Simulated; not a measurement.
# Starting-point dependence of the GW gap of ZrTiO4 (P2_12_12), part 2 of 2

One-shot GW is not self-consistent; how far does the start matter for ZrTiO4 (P2_12_12)?

G0W0 on several functionals, plane waves, PAW. Known limits of the many-body steps: not at the basis limit; no spin-orbit coupling.

So far. Step 2 (G0W0 on LDA): The gap on the mesh goes from 2.67 eV to 4.41 eV, a correction of +1.73 eV. Between the two edge states, bare exchange in place of the xc potential would open the gap by 13.44 eV, and correlation takes back 11.71 eV.

In doubt: masses and optical values from hybrid runs of this build are listed as unsure (steps 3, 4), which bears on the screening that GW takes from such a start.

## Step 3: G0W0 on HSE06

The same correction from a different start measures what one shot leaves open.

This step: G0W0 on HSE06, plane waves, PAW; PAW set soft_1.

input.yaml

```yaml
crystal:
  lattice:
    - [4.74274337, 0.0, 0.0]
    - [0.0, 5.10380047, 0.0]
    - [0.0, 0.0, 5.65073233]
  atoms:
    - { symbol: Zr, position: [0.0, 0.5, 0.42203222] }
    - { symbol: Zr, position: [0.5, 0.0, 0.57796778] }
    - { symbol: Ti, position: [0.0, 0.0, 0.07107427] }
    - { symbol: Ti, position: [0.5, 0.5, 0.92892573] }
    - { symbol: O, position: [0.73671485, 0.17688986, 0.87517424] }
    - { symbol: O, position: [0.76328515, 0.67688986, 0.12482576] }
    - { symbol: O, position: [0.23671485, 0.32311014, 0.12482576] }
    - { symbol: O, position: [0.26328515, 0.82311014, 0.87517424] }
    - { symbol: O, position: [0.28320287, 0.33981253, 0.64871139] }
    - { symbol: O, position: [0.21679713, 0.83981253, 0.35128861] }
    - { symbol: O, position: [0.78320287, 0.16018747, 0.35128861] }
    - { symbol: O, position: [0.71679713, 0.66018747, 0.64871139] }
kpoints:
  mp_grid: { grid: [4, 4, 4] }
hamiltonian:
  xc: hse06
  pseudopotentials: { kind: paw, paw: { folder: soft_1 } }
scf:
  occupations: { method: fixed }
gw:
  n_empty_bands: 348
  ecut_chi: 108
  qp_bands: [v4, c4]
  qp_kpoints: band_edges
  screening: { model: contour_deformation }
```

Run with:

```console
> dft run input.yaml --threads 3 --pin off --max-ram 92160MiB --backend cuda --events-out ev --progress --plain --runs-dir out --devices 1 --max-vram 13GiB
```

Numbers of over 12 decimals in the logs are rounded to 6 here.

The program printed:

```text
GPUs: using 1 of 1 available (devices: 1).
[...]
davidson cushion auto → on  (no smearing: the cushion is to keep the highest requested band from converging to the state above it; pin scf.eigensolver.cushion to override)
[...]
GPU FFT provider: cuFFT
GPU libraries: cuBLAS 13.8.2, cuFFT 12.4.0, cuSOLVER 12.3.4
Crystal: 12 atoms, lattice volume = 136.782 Å³
Basis set: ecut = 420 eV, 2673 PW (Γ)
Bands: 60, of which v1, the nominal top of the filled ones, is band 48 counted from 1 (47 counted from 0)
Symmetry: 4 space group operations
[...]
k-points: 27 of 64 (time reversal used)
[...]
GPU buffer pool allocated for 46080 grid points (all kernels)
[...]
SCF iter   1: F=—  HF=-17925.477670 eV  |F-HF|=—  |Δ(HF+E_count)|=         —  Δρ=6.39e-2  dr2=6.01e0  ethr=1.00e-1  ⟨swp⟩=3.0  Hψ=4788  notcnv=0
[...]
SCF iter   8: F=-17924.957504 eV  HF=-17924.957496 eV  |F-HF|=8.20e-6  |Δ(HF+E_count)|=   2.26e-4  Δρ=1.84e-4  dr2=1.33e-5  ethr=1.70e-6  ⟨swp⟩=3.0  Hψ=3778  notcnv=0
SCF 1 stopped early in 8 iterations: F = -17924.957504 eV  dr2 = 1.33e-5
[...]
GPU FFT provider: cuFFT
GPU libraries: cuBLAS 13.8.2, cuFFT 12.4.0, cuSOLVER 12.3.4
[...]
GPU buffer pool allocated for 46080 grid points (all kernels)
[...]
k-point 26: bands = [... 44 lower, 7.1818, 7.1818, 7.2233, 7.2233, 12.8256, 12.8256, 12.8523, 12.8523, ... 2 higher]
  guard bands above this table: 6 of the run's 60 bands. The solve was not asked for them (output.publish_guard_bands: true or output.eigenvalues: true publishes all)
[...]
valence top: of the k-points left out ik 25 came nearest to being solved in a further pass, in band 48 (counted from 1, as in the quasiparticle table): it holds the edge there only if its correction is more favourable than any solved in that band by at least 0.570 eV; those differ by 0.075 eV
    conduction bottom: of the k-points left out ik 25 came nearest to being solved in a further pass, in band 50 (counted from 1, as in the quasiparticle table): it holds the edge there only if its correction is more favourable than any solved in that band by at least 0.514 eV; those differ by 0.042 eV
[...]
0    45      7.5181   -26.1823     4.1715   -22.3612  0.7765     7.8673     7.8685  root
     0    46      7.6189   -25.5295     4.3278   -21.5055  0.7691     7.9216     7.9226  root
     0    47      7.8967   -25.9334     4.4365   -21.8101  0.7737     8.2089     8.2099  root
     0    48      7.9972   -25.8625     4.3059   -21.9375  0.7672     8.3764     8.3780  root
     0    49     12.3118   -12.7960    -6.5100   -20.0869  0.7617    13.1010    13.0926  root
     0    50     12.6393   -13.0858    -6.4435   -20.3156  0.7581    13.4345    13.4255  root
     0    51     12.6560   -13.0497    -6.1183   -19.9635  0.7666    13.4600    13.4515  root
     0    52     13.2312   -13.8919    -6.4652   -21.1765  0.7485    14.0613    14.0507  root
[...]
26    49     12.8256   -13.1618    -6.4346   -20.3834  0.7572    13.6218    13.6127  root
    26    50     12.8256   -13.1618    -6.4346   -20.3834  0.7572    13.6218    13.6127  root
    26    51     12.8523   -13.0772    -6.2816   -20.1425  0.7606    13.6447    13.6360  root
    26    52     12.8523   -13.0772    -6.2816   -20.1425  0.7606    13.6447    13.6360  root
[key lines of the parts left out:]
Free energy (F): -17927.659948 eV
Fermi energy:    7.997174 eV
```

The job ended after 4.9 min (1 × NVIDIA H100 80GB HBM3 (shared by 6 runs) with 3 threads of AMD EPYC 7R13 (Zen 3), shared host; peak memory 3.1 GiB).

This step gave:

```yaml
bands_summed: 396
rpa_eps_infinity_on_this_mesh_eigenvalues: 4.213, 4.591, 4.604
plane_waves_in_the_screening_matrix: 353
q_points_in_the_mesh: 64
g0w0_gap_on_the_mesh: 4.715 eV
k_of_the_valence_top: 0, 0, 0
k_of_the_conduction_bottom: 0, 0, 0
starting_gap_on_the_mesh: 4.315 eV
z_at_the_valence_top: 0.7672
z_at_the_conduction_bottom: 0.7617
least_direct_g0w0_gap_on_the_computed_points: 4.715 eV
```

Against the run with 4×4×4 mesh, 348 empty bands, screening to 108 eV, PAW set soft_1 files on LDA, the gap moves by +0.31 eV, while the start moved by +1.64 eV.

## Step 4: G0W0 on PBE0

This step: G0W0 on PBE0, plane waves, PAW; PAW set soft_1.

Edit input.yaml of step 3 so:

```diff
@@ -21,3 +21,3 @@
 hamiltonian:
-  xc: hse06
+  xc: pbe0
   pseudopotentials: { kind: paw, paw: { folder: soft_1 } }
```

The program printed:

```text
GPUs: using 1 of 1 available (devices: 1).
[...]
GPU FFT provider: cuFFT
GPU libraries: cuBLAS 13.8.2, cuFFT 12.4.0, cuSOLVER 12.3.4
Crystal: 12 atoms, lattice volume = 136.782 Å³
Basis set: ecut = 420 eV, 2673 PW (Γ)
Bands: 60, of which v1, the nominal top of the filled ones, is band 48 counted from 1 (47 counted from 0)
Symmetry: 4 space group operations
[...]
k-points: 27 of 64 (time reversal used)
[...]
0    51     13.0246   -13.0291    -5.9519   -19.5596  0.7803    13.6070    13.6033  root
     0    52     13.6103   -13.8813    -6.2757   -20.7698  0.7639    14.2279    14.2231  root
[...]
26    49     13.2016   -13.1467    -6.2506   -19.9721  0.7719    13.7805    13.7764  root
    26    50     13.2016   -13.1467    -6.2506   -19.9721  0.7719    13.7805    13.7764  root
    26    51     13.2245   -13.0569    -6.1060   -19.7329  0.7749    13.7984    13.7946  root
    26    52     13.2245   -13.0569    -6.1060   -19.7329  0.7749    13.7984    13.7946  root
[key lines of the parts left out:]
Free energy (F): -17928.298798 eV
Fermi energy:    7.610474 eV
```

Wall time 6.9 min (1 × NVIDIA H100 80GB HBM3 (shared by 6 runs) with 3 threads); peak memory 3.1 GiB; 9.2 min of CPU time.

This step gave:

```
bands summed                                 : 396
RPA ε∞ on this mesh (eigenvalues)            : 3.958, 4.292, 4.293
plane waves in the screening matrix          : 353
G0W0 gap on the mesh                         : 5.000 eV
k of the valence top                         : 0, 0, 0
k of the conduction bottom                   : 0, 0, 0
starting gap on the mesh                     : 5.068 eV
least direct G0W0 gap on the computed points : 5.000 eV
```

Against the run with 4×4×4 mesh, 348 empty bands, screening to 108 eV, PAW set soft_1 files on HSE06, the gap moves by +0.29 eV, while the start moved by +0.75 eV.

## Step 5: Side by side

All on the 4×4×4 mesh with 348 empty bands and screening to 108 eV. Times are wall times on 1 × NVIDIA H100 80GB HBM3 (shared by 6 runs) with 3 threads of AMD EPYC 7R13 (Zen 3), shared host, good to a factor of about two.

```csv
start,starting gap (eV),shift (eV),G0W0 gap (eV),RPA ε∞ (harmonic mean),"Z (valence, conduction)",time
LDA,2.67,+1.73,4.41,6.16,"0.72, 0.72",52 s
HSE06,4.31,+0.40,4.71,4.46,"0.77, 0.76",4.9 min
PBE0,5.07,−0.07,5.00,4.17,"0.78, 0.78",6.9 min
```

How the two edges are built up, in eV (the quasiparticle level is the starting level plus Σx plus Σc less Vxc):

```csv
run,edge,start,Σx,Σc,Vxc,Z,QP
LDA,valence top,8.63,-25.56,4.54,-20.93,0.72,8.54
LDA,conduction bottom,11.30,-13.42,-7.17,-22.24,0.72,12.95
HSE06,valence top,8.00,-25.86,4.31,-21.94,0.77,8.38
HSE06,conduction bottom,12.31,-12.80,-6.51,-20.09,0.76,13.09
PBE0,valence top,7.61,-25.87,4.17,-22.34,0.78,8.25
PBE0,conduction bottom,12.68,-12.78,-6.33,-19.69,0.78,13.25
```

For a hybrid start, Vxc holds its share of exact exchange.

## Step 6: Results

```yaml
g0w0_lda: 4.41 eV (start 2.67 eV)
g0w0_hse06: 4.71 eV (start 4.31 eV)
g0w0_pbe0: 5.00 eV (start 5.07 eV)
known_limits: not at the basis limit; no spin-orbit coupling
```

**Reading.** The starting gaps span 2.39 eV and the G0W0 gaps 0.59 eV. Between LDA and PBE0, 0.59 eV of the 2.39 eV survives, 25 %. PBE0 screens less than LDA (ε∞ 4.17 against 6.16). Of the 0.59 eV by which its G0W0 gap is higher, the correlation part gives +1.20 eV, and exchange with the one-particle terms, which follow the orbitals, −0.61 eV. On PBE0 the correction is negative: that start lies above its own G0W0 value. The smallest correction, −0.07 eV, is on PBE0, the start nearest to reproducing itself. Bands and cutoff are finite, so the gap is not at the basis limit. The miss can reach some tenths of an eV and take either sign; the mesh is an error of its own. The many-body steps are scalar-relativistic: spin-orbit coupling is not in them.

[Paths, hosts, dates, memory and timing lines, banners, echoed tables and standing remarks are left out of the program output.]

[Logs are printed without paths, hosts, clocks, repeated set-up lines and the standing remarks that a program may print on its own settings, such as how far it seeks lower states.]

[Runs of the session that timed out or met a known fault of the program may be left out.]

[Cells called generated may have been cut or substituted from an entry of the Crystallography Open Database or the Materials Project.]

[Hosts, paths, dates, database ids (printed as entryN), source tags and the programs' standing remarks are cut or masked in the printed files.]
